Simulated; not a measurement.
# N_O in YScO3 (Pnma), charge 0

One charge state (0) of a substitutional impurity in YScO3 (Pnma), run in a cell of 40 host atoms with 1 O taken out and 1 N put in.

Method: plane-wave PAW DFT, PBEsol; relaxation and single points of a defect supercell.

This is a report of a sequence of runs, with most program output left out.

## (1) Set-up

The cell holds 40 atoms: 8 Y, 8 Sc, 1 N and 23 O. Cell: a = 9.539 Å, b = 7.833 Å, c = 9.708 Å, α = 64.9°, β = 48.0°, γ = 67.1°. It derives from YScO3 (space group Pnma). Nearest the centre at fractional (0.469, 0.162, 0.781): N17 at 0.00 Å, Sc16 at 2.11 Å, Sc9 at 2.11 Å, Y8 at 2.21 Å, Y4 at 2.30 Å, O21 at 2.87 Å, O19 at 2.87 Å, O25 at 2.90 Å.

The host's dielectric constants go in as inputs: (4.84, 4.59, 4.85) for the electrons alone, (22.17, 34.23, 25.60) with the ions, computed on the host (DFPT, PBEsol).

The cell's shortest repeat is 7.8 Å.

The total moment is held at 1 μB.

## (2) Relaxation, PBEsol

Each atom starts 0.03 Å or so off its site in a random direction: a symmetric start keeps its symmetry, and would miss off-centre moves and Jahn–Teller distortions. Forces are taken at one point at (¼, ¼, ¼). The electron count is odd, so at least one spin is unpaired; this run locks the moment at 1 μB.

Contents of q0_M1.relax/input.yaml:

```yaml
crystal:
  lattice:
    - [0.0, 7.86995406, 5.3903952]
    - [5.68347066, 0.0, 5.3903952]
    - [5.68347066, 7.86995406, 0.0]
  atoms:
    - { symbol: "Y", position: [0.39653497, 0.58299576, 0.35346503] }
    - { symbol: "Y", position: [0.89653497, 0.08299576, 0.85346503] }
    - { symbol: "Y", position: [0.08299576, 0.39653497, 0.16700424] }
    - { symbol: "Y", position: [0.58299576, 0.89653497, 0.66700424] }
    - { symbol: "Y", position: [0.41700424, 0.10346503, 0.33299576] }
    - { symbol: "Y", position: [0.91700424, 0.60346503, 0.83299576] }
    - { symbol: "Y", position: [0.10346503, 0.91700424, 0.14653497] }
    - { symbol: "Y", position: [0.60346503, 0.41700424, 0.64653497] }
    - { symbol: Sc, position: [0.25, 0.25, 0.75] }
    - { symbol: Sc, position: [0.75, 0.75, 0.25] }
    - { symbol: Sc, position: [0.0, 0.0, 0.5] }
    - { symbol: Sc, position: [0.5, 0.5, 0.0] }
    - { symbol: Sc, position: [0.25, 0.75, 0.75] }
    - { symbol: Sc, position: [0.75, 0.25, 0.25] }
    - { symbol: Sc, position: [0.0, 0.5, 0.5] }
    - { symbol: Sc, position: [0.5, 0.0, 0.0] }
    - { symbol: "N", position: [0.46864062, 0.16161532, 0.78135938] }
    - { symbol: O, position: [0.96864062, 0.66161532, 0.28135938] }
    - { symbol: O, position: [0.40867012, 0.78277039, 0.02294842] }
    - { symbol: O, position: [0.90867012, 0.28277039, 0.52294842] }
    - { symbol: O, position: [0.22705158, 0.96438892, 0.84132988] }
    - { symbol: O, position: [0.72705158, 0.46438892, 0.34132988] }
    - { symbol: O, position: [0.28277039, 0.40867012, 0.28561108] }
    - { symbol: O, position: [0.78277039, 0.90867012, 0.78561108] }
    - { symbol: O, position: [0.46438892, 0.22705158, 0.46722961] }
    - { symbol: O, position: [0.96438892, 0.72705158, 0.96722961] }
    - { symbol: O, position: [0.16161532, 0.96864062, 0.58838468] }
    - { symbol: O, position: [0.66161532, 0.46864062, 0.08838468] }
    - { symbol: O, position: [0.33838468, 0.53135938, 0.91161532] }
    - { symbol: O, position: [0.83838468, 0.03135938, 0.41161532] }
    - { symbol: O, position: [0.21722961, 0.09132988, 0.21438892] }
    - { symbol: O, position: [0.71722961, 0.59132988, 0.71438892] }
    - { symbol: O, position: [0.03561108, 0.27294842, 0.03277039] }
    - { symbol: O, position: [0.53561108, 0.77294842, 0.53277039] }
    - { symbol: O, position: [0.09132988, 0.71722961, 0.47705158] }
    - { symbol: O, position: [0.59132988, 0.21722961, 0.97705158] }
    - { symbol: O, position: [0.27294842, 0.53561108, 0.65867012] }
    - { symbol: O, position: [0.77294842, 0.03561108, 0.15867012] }
    - { symbol: O, position: [0.03135938, 0.33838468, 0.71864062] }
    - { symbol: O, position: [0.53135938, 0.83838468, 0.21864062] }
  host:
    repeats: [1, 1, 1]
    atoms:
      - { symbol: "Y", position: [0.39653497, 0.58299576, 0.35346503] }
      - { symbol: "Y", position: [0.89653497, 0.08299576, 0.85346503] }
      # ... 38 more atoms of the perfect host
basis:
  ecutwfc: 420
  xc_grid: 2
hamiltonian:
  xc: pbesol
  pseudopotentials: { kind: paw, paw: { folder: soft_1 }, xc_functional: pbe }
kpoints:
  mp_grid: { grid: [1, 1, 1], shift: [0.25, 0.25, 0.25] }
magnetization:
  spin_polarized: true
  initial_magnetization: 1
  spin_locking: { lock_magnetization: hard }
scf:
  occupations: { method: fixed }
  max_iter: 100
output:
  forces: true
  charged_corrections:
    epsilon: [4.84, 4.59, 4.85]
    static_epsilon: [22.17, 34.23, 25.6]
    defect_position: [0.468641, 0.161615, 0.781359]
relax:
  f_tol: 0.03
  max_steps: 80
  random_displacement: { amplitude: 0.03, seed: 1642 }
checkpoint:
  write: "../q0_M1.relax.run"
  compress: false
  write_wavefunctions: true
  write_every: 100000
```

Run with:

```console
> dft run input.yaml --threads 4 --pin off --max-ram 15073MiB --backend cpu --events-out ev --progress --plain --runs-dir out
```

The job ended after 62 s (4 threads of Arm Neoverse V2, shared host; peak memory 1.4 GiB; 4 min of CPU time).

Step by step:

```tsv
step	energy less that of the first step (eV)	largest force component (eV/Å)
1	0.0000	0.9906
2	-0.2078	0.6906
3	-0.2655	0.6379
4	-0.3016	0.2949
5	-0.3452	0.1341
6	-0.3487	0.0384
7	-0.3492	0.0136
```

The atoms that moved most (Å, from the sites as typed, ahead of the random displacement, the mean shift of all atoms taken out):

```tsv
atom	dx	dy	dz	length
O37	0.026	-0.074	-0.028	0.083
O36	0.025	0.070	-0.026	0.079
Y8	0.020	0.001	0.066	0.069
O19	0.006	0.039	-0.033	0.052
Sc9	-0.009	-0.049	-0.005	0.050
N17	0.050	0.000	-0.004	0.050
Sc16	-0.005	0.049	-0.008	0.050
Y4	0.012	0.002	-0.040	0.042
```

The relaxed structure:

```xyz
40
Lattice="0.0000 7.8700 5.3904 5.6835 0.0000 5.3904 5.6835 7.8700 0.0000" Properties=species:S:1:pos:R:3 pbc="T T T"
Y     5.3157    5.8854    5.2753
Y     5.3172   13.7827    5.2753
Y     3.1926    1.9664    2.5873
Y     8.8976    9.8386    7.9299
Y     2.4726    5.9250    2.8108
Y     8.1563   13.7448    8.2008
Y     6.0532    1.9669    5.5162
Y     6.0647    9.8373    5.5617
Sc    5.6746    7.8201    2.6848
Sc    5.6725    7.8774    8.0948
Sc    2.8420    3.9271    0.0041
Sc    2.8347    3.9514    5.3719
Sc    8.5169    7.8506    5.3733
Sc    2.8427    7.8748    5.3946
Sc    5.6722    3.9244    2.7047
Sc   -0.0049    3.9826    2.6821
N     5.4086    9.8363    3.3883
O     5.3507    9.8357    8.7908
O     4.5851    3.4350    6.3838
O     4.5715   11.2604    6.4331
O    10.2612    8.3760    6.3911
O     4.5648    8.4217    6.4391
O     3.9362    4.4977    3.7093
O     9.6249   12.3324    9.1143
O     3.9428    7.3297    3.7310
O     9.6212   15.1716    9.1034
O     8.8507    5.8883    6.0915
O     3.1672    5.9138    6.0933
O     8.1951    9.8368    4.6944
O     2.5349    9.8362    4.6626
O     1.7240    3.3634    1.6628
O     7.4278   11.2686    7.0504
O     1.7182    0.5714    1.6622
O     7.4229    8.4106    7.0461
O     6.7799    4.4430    4.3629
O     6.8121   12.4120    4.3272
O     6.8130    7.2564    4.3255
O     1.0988    7.3544    4.3607
O     6.0140    5.8730    1.9752
O     6.0130    5.9329    7.3646
```

The largest force component ends at 0.0136 eV/Å, within the tolerance of 0.03 eV/Å. The energy fell by 0.35 eV, counted from the randomly displaced start.

Neighbours of N17 at the end:

```tsv
atom	distance (Å)
Sc9	2.152
Sc16	2.153
Y8	2.270
Y4	2.353
O24	2.915
O21	2.919
O25	2.924
O19	2.928
O33	2.983
O31	2.987
```

## (3) Single point

This run also reports how far each state near the gap is spread, and the spin density at the nuclei.

Contents of q0_M1.point/input.yaml:

```yaml
crystal:
  checkpoint: "../q0_M1.relax.run"
  host: checkpoint
basis:
  ecutwfc: 420
  xc_grid: 2
hamiltonian:
  xc: pbesol
  pseudopotentials: { kind: paw, paw: { folder: soft_1 }, xc_functional: pbe }
kpoints:
  mp_grid: { grid: [1, 1, 1], shift: [0.25, 0.25, 0.25] }
magnetization:
  spin_polarized: true
  initial_magnetization: 1
  spin_locking: { lock_magnetization: hard }
scf:
  occupations: { method: fixed }
  max_iter: 100
output:
  forces: true
  eigenvalues: true
  charged_corrections:
    epsilon: [4.84, 4.59, 4.85]
    static_epsilon: [22.17, 34.23, 25.6]
    defect_position: [0.468641, 0.161615, 0.781359]
  eigenstates: { localisation: true }
  populations: true
  efg: {}
  band_densities: [{ bands: [v1, v1] }, { bands: [c1, c1] }]
  write_density: true
  write_potential: true
  volumetric_format: npy
checkpoint:
  read: "../q0_M1.relax.run"
  write: "../q0_M1.point.run"
  compress: false
  write_wavefunctions: false
  write_every: 100000
```

Wall time 13 s (4 threads); peak memory 1.3 GiB; 48 s of CPU time.

States next to the filling edge at the first k-point, on the run's own zero (eigenstates.tsv). The participation number counts the atoms that a state is spread over, of 40; bands count from 0.

```tsv
spin	band	energy (eV)	occupation	participation	largest share on	share
down	153	9.121	1.00	19.8	O26	0.08
down	154	9.143	1.00	15.3	O30	0.13
down	155	9.237	1.00	22.6	O18	0.09
down	156	9.258	1.00	22.4	O26	0.07
down	157	9.824	1.00	2.9	N17	0.57
down	158	9.947	1.00	4.1	N17	0.48
down	159	10.662	0.00	2.4	N17	0.64
down	160	14.077	0.00	15.3	Sc15	0.12
down	161	14.145	0.00	18.3	Sc11	0.11
down	162	14.210	0.00	20.2	Sc14	0.11
down	163	14.247	0.00	17.6	Sc15	0.12
up	154	9.122	1.00	19.1	O28	0.12
up	155	9.160	1.00	19.5	O30	0.11
up	156	9.203	1.00	20.2	N17	0.10
up	157	9.419	1.00	9.0	N17	0.30
up	158	9.526	1.00	3.7	N17	0.50
up	159	9.707	1.00	6.6	N17	0.36
up	160	14.075	0.00	15.3	Sc15	0.12
up	161	14.140	0.00	18.4	Sc11	0.11
up	162	14.207	0.00	20.3	Sc14	0.11
up	163	14.239	0.00	18.9	Sc15	0.11
up	164	14.268	0.00	19.0	Sc13	0.11
```

Under PBEsol at one point at (¼, ¼, ¼), the highest filled state is spin down, spread over 4 of 40 atoms, and the lowest empty one, 0.71 eV above it, is spin down, spread over 2 of 40 atoms.

Löwdin populations of the atoms near the centre, and their excess over far atoms of the same element, which can also hold differences between inequivalent host sites (the log counts sites from 0):

```tsv
atom	distance from the centre (Å)	electrons	excess
N17	0.05	5.576	-
Sc16	2.16	9.968	0.035
Sc9	2.16	9.974	0.042
Y8	2.28	9.979	0.049
Y4	2.31	9.957	0.028
O24	2.89	6.665	-0.002
O25	2.90	6.665	-0.002
O21	2.91	6.667	0.000
```

The largest moments in the atoms' spheres: N17 0.60, O33 0.03, O31 0.03, O24 0.03, O30 0.02, O25 0.02 μB.

Contact couplings A = (2/3) μ0 ge μB gN μN ρs / (2S h), for each element's most abundant magnetic isotope:

```tsv
atom	isotope	distance from the centre (Å)	contact spin density (e/Å³)	A (MHz)
Sc14	45Sc	3.76	0.0748	12.0
Sc11	45Sc	3.76	0.0742	12.0
N17	14N	0.05	0.189	9.0
Y4	89Y	2.31	0.206	-6.7
O33	17O	3.02	0.0624	-5.6
O31	17O	3.03	0.0623	-5.6
Sc16	45Sc	2.16	-0.0313	-5.0
O29	17O	3.12	0.0282	-2.5
O24	17O	2.89	0.0262	-2.4
O30	17O	3.09	0.0260	-2.3
```

Spin density in the bc plane at fractional x = 0.469, through the centre, with atoms of Y and Sc and N and O within 0.45 Å of it.

Values in e/Å³, 13 rows by 16 columns, each cell a mean:
```
0.00 0.00 0.00 0.00 0.00 0.00 0.00 0.00 0.00 0.00 0.00 0.00 0.00 0.00 0.00 0.00
0.00 0.02 0.07 0.03 0.00 0.00 0.00 0.00 0.00 0.00 0.00 0.00 0.00 0.00 0.00 0.00
0.00 0.05 0.24 0.14 0.01 0.00 0.00 0.00 0.00 0.00 0.00 0.00 0.00 0.00 0.00 0.00
0.00 0.03 0.17 0.13 0.01 0.00 0.00 0.00 0.00 0.00 0.00 0.00 0.00 0.00 0.00 0.00
0.00 0.00 0.01 0.01 0.00 0.00 0.00 0.00 0.00 0.00 0.00 0.00 0.00 0.00 0.00 0.00
0.00 0.00 0.00 0.00 0.00 0.00 0.00 0.00 0.00 0.00 0.00 0.00 0.00 0.00 0.00 0.00
0.00 0.00 0.00 0.03 0.02 0.00 0.00 0.00 0.00 0.00 0.00 0.00 0.00 0.00 0.00 0.00
0.00 0.00 0.00 0.02 0.02 0.00 0.00 0.00 0.00 0.00 0.00 0.00 0.00 0.00 0.00 0.00
0.00 0.00 0.00 0.00 0.00 0.00 0.00 0.00 0.00 0.00 0.00 0.00 0.00 0.00 0.00 0.00
0.00 0.00 0.00 0.00 0.00 0.00 0.00 0.00 0.00 0.00 0.00 0.00 0.00 0.00 0.00 0.00
0.00 0.00 0.00 0.00 0.00 0.00 0.00 0.00 0.00 0.00 0.00 0.00 0.00 0.00 0.00 0.00
0.00 0.00 0.00 0.00 0.00 0.00 0.00 0.00 0.00 0.00 0.00 0.00 0.00 0.00 0.00 0.00
0.00 0.00 0.00 0.00 0.00 0.00 0.00 0.00 0.00 0.00 0.00 0.00 0.00 0.00 0.00 0.00
```
Columns run along b (7.8 Å), rows up along c (9.7 Å). Atoms in or near the plane, at fractional coordinates: Y at (0.10, 0.33), Sc at (0.50, 0.00), Sc at (0.00, 0.00), N at (0.17, 0.79), O at (0.78, 0.03), O at (0.23, 0.47), O at (0.84, 0.22).

Electrostatic potential energy in the bc plane at fractional x = 0.469, through the centre, with atoms of Y and Sc and N and O within 0.45 Å of it. With pseudopotentials it is smooth inside the atoms' cores, unlike the true potential.

Ten even steps from '0' (-39 eV) to '9' (14 eV), each cell a mean:
```
1258999997411488535874
6678999999865689978998
9888999999998899999999
9854799999999999988889
9830169988899999986668
8851048877789999985335
7886569986678999987434
7899999987778999998755
8999999999888999789988
9999999999999998436999
9999899999999999645899
9995347999999999987999
9995103899999999999999
7788423799878899999998
4347877998644689999987
1002699998510258999986
2000389998620027865787
6200379999852136863378
8643579999987567886579
9888889999998888999889
8999999987789999999877
4789999974347899999743
0379999962003798788620
0058999974000587347740
```
Columns run along b (7.8 Å; values clipped at the 3rd and 97th percentile), rows up along c (9.7 Å). Atoms in or near the plane, at fractional coordinates: Y at (0.10, 0.33), Sc at (0.50, 0.00), Sc at (0.00, 0.00), N at (0.17, 0.79), O at (0.78, 0.03), O at (0.23, 0.47), O at (0.84, 0.22).

Valence density in the bc plane at fractional x = 0.469, through the centre, with atoms of Y and Sc and N and O within 0.45 Å of it. It is the smooth field of the valence electrons, not physical close to the nuclei.

Ten even steps from '0' (0.1 e/Å³) to '9' (7.4 e/Å³), each cell a mean:
```
4410000000254100232002
0100000000011000011000
0000000000000000000000
0122100000000000000000
0134410000000000000000
0023420000000000000110
0001210000000000000111
0000000000000000000000
0000000000000000110000
0000000000000001231000
0000100000000000232000
0002541000000000011000
0002794100000000000000
0001364100000000000000
1110011000011000000000
2332000000023210000000
2443100000023320012100
0233100000002210024310
0011100000000000002210
0000000000000000000000
0000000000000000000000
1000000001210000000013
7300000003773001110037
9610000002796101331027
```
Columns run along b (7.8 Å), rows up along c (9.7 Å). Atoms in or near the plane, at fractional coordinates: Y at (0.10, 0.33), Sc at (0.50, 0.00), Sc at (0.00, 0.00), N at (0.17, 0.79), O at (0.78, 0.03), O at (0.23, 0.47), O at (0.84, 0.22).

## (4) Single point

Contents of q0_M1.s4/input.yaml:

```yaml
crystal:
  checkpoint: "../q0_M1.relax.run"
  host: checkpoint
basis:
  ecutwfc: 420
  xc_grid: 2
hamiltonian:
  xc: pbesol
  pseudopotentials: { kind: paw, paw: { folder: soft_1 }, xc_functional: pbe }
kpoints:
  mp_grid: { grid: [1, 1, 1], shift: [0.25, 0.25, 0.25] }
magnetization:
  spin_polarized: true
  initial_magnetization: 1
  spin_locking: { lock_magnetization: hard }
scf:
  occupations: { method: fixed }
  max_iter: 100
  eigensolver: { kind: davidson }
output:
  forces: true
  eigenvalues: true
  charged_corrections:
    epsilon: [4.84, 4.59, 4.85]
    static_epsilon: [22.17, 34.23, 25.6]
    defect_position: [0.468641, 0.161615, 0.781359]
checkpoint:
  write: "../q0_M1.s4.run"
  compress: false
  write_wavefunctions: false
  write_every: 100000
```

The job ended after 26 s (4 threads; peak memory 1.4 GiB; 94 s of CPU time).

The largest moments in the atoms' spheres: N17 0.60, O33 0.03, O31 0.03, O24 0.03, O30 0.02, O25 0.02 μB.

## (5) Single point

q0_M1.s5/input.yaml, as its differences from q0_M1.s4/input.yaml of step 4:

```diff
@@ -18,3 +18,3 @@
   max_iter: 100
-  eigensolver: { kind: davidson }
+  mixing: { algorithm: broyden }
 output:
@@ -27,3 +27,3 @@
 checkpoint:
-  write: "../q0_M1.s4.run"
+  write: "../q0_M1.s5.run"
   compress: false
```

Elapsed: 17 s, on 4 threads; peak memory 1.3 GiB; 66 s of CPU time.

The largest moments in the atoms' spheres: N17 0.60, O33 0.03, O31 0.03, O24 0.03, O30 0.02, O25 0.02 μB.

## (6) A series in threads

q0_M1.s0/input.yaml, as its differences from q0_M1.s5/input.yaml of step 5:

```diff
@@ -18,3 +18,2 @@
   max_iter: 100
-  mixing: { algorithm: broyden }
 output:
@@ -27,3 +26,3 @@
 checkpoint:
-  write: "../q0_M1.s5.run"
+  write: "../q0_M1.s0.run"
   compress: false
```

Single points on the same structure, on Arm Neoverse V2, shared host:

```tsv
setting	threads	energy less the last (eV)	largest force (eV/Å)	SCF cycles	time	peak memory (GiB)
1	1	0.0000	0.014	12	58 s	1.2
2	2	0.0000	0.014	12	29 s	1.3
4	4	0.0000	0.014	12	15 s	1.3
8	4	0.0000	0.014	12	15 s	1.4
```

From the caveats of place-levels on the PBEsol run of this state at one point at (¼, ¼, ¼), each cut to its opening words:

- charge 0 (1 μB): its displacements don't fall off away from the defect: farther atoms stand 0.026 Å off the host's places

## (7) What came out

```
charge                                                                 : 0
total moment                                                           : 1.00 μB, locked in the input
energy gained in the first finished relaxation of this state as set up : 0.35 eV, from the randomly displaced start
largest displacement from the ideal sites                              : 0.08 Å
neighbours of N17                                                      : Sc 2.15, Sc 2.15, Y 2.27, Y 2.35, O 2.91, O 2.92, O 2.92, O 2.93 Å
move of N17 off its site                                               : 0.05 Å
highest filled state at the first k-point                              : spin down, spread over 4 of 40 atoms
lowest empty state at the first k-point                                : 0.71 eV above it, spin down, spread over 2 of 40 atoms
largest moment in an atom's sphere                                     : 0.60 μB on N17
largest contact hyperfine coupling                                     : 12.0 MHz (45Sc, Sc14)
largest moment in an atom's sphere                                     : 0.60 μB on N17
largest moment in an atom's sphere                                     : 0.60 μB on N17
```

At charge 0 the cell relaxes by 0.35 eV from its start (a figure that depends in part on that start) in its first finished relaxation; after the last one (PBEsol) atoms stand up to 0.08 Å from the ideal sites; at the first k-point the highest filled state is spread over 4 of 40 atoms and the lowest empty one lies 0.71 eV above it. place-levels (PBEsol) holds charge 0 at 1 μB, and puts (0/−1) at 0.98 eV above the valence top, with a gap of 4.51 eV. The energy fell by 0.349 eV from the randomly displaced start; against the sites as typed, O37 ends farthest off, by 0.08 Å, once the mean shift is taken out. Limits: one k-point off the zone centre stands for the whole zone; the images are only 7.8 Å apart; PBEsol makes the gap too small and tends to spread out bound carriers.

[Logs are printed without paths, hosts, clocks, repeated set-up lines and the standing remarks that a program may print on its own settings, such as how far it seeks lower states.]

[Hosts, paths, dates, database ids (printed as entryN), source tags and the programs' standing remarks are cut or masked in the printed files.]

[A defect's name tells the site on which it was built; relaxed atoms can leave that site.]

[For some hosts the program warned that the k-mesh of the response run may be too coarse for force constants and the static dielectric constant; such warnings are not shown here.]
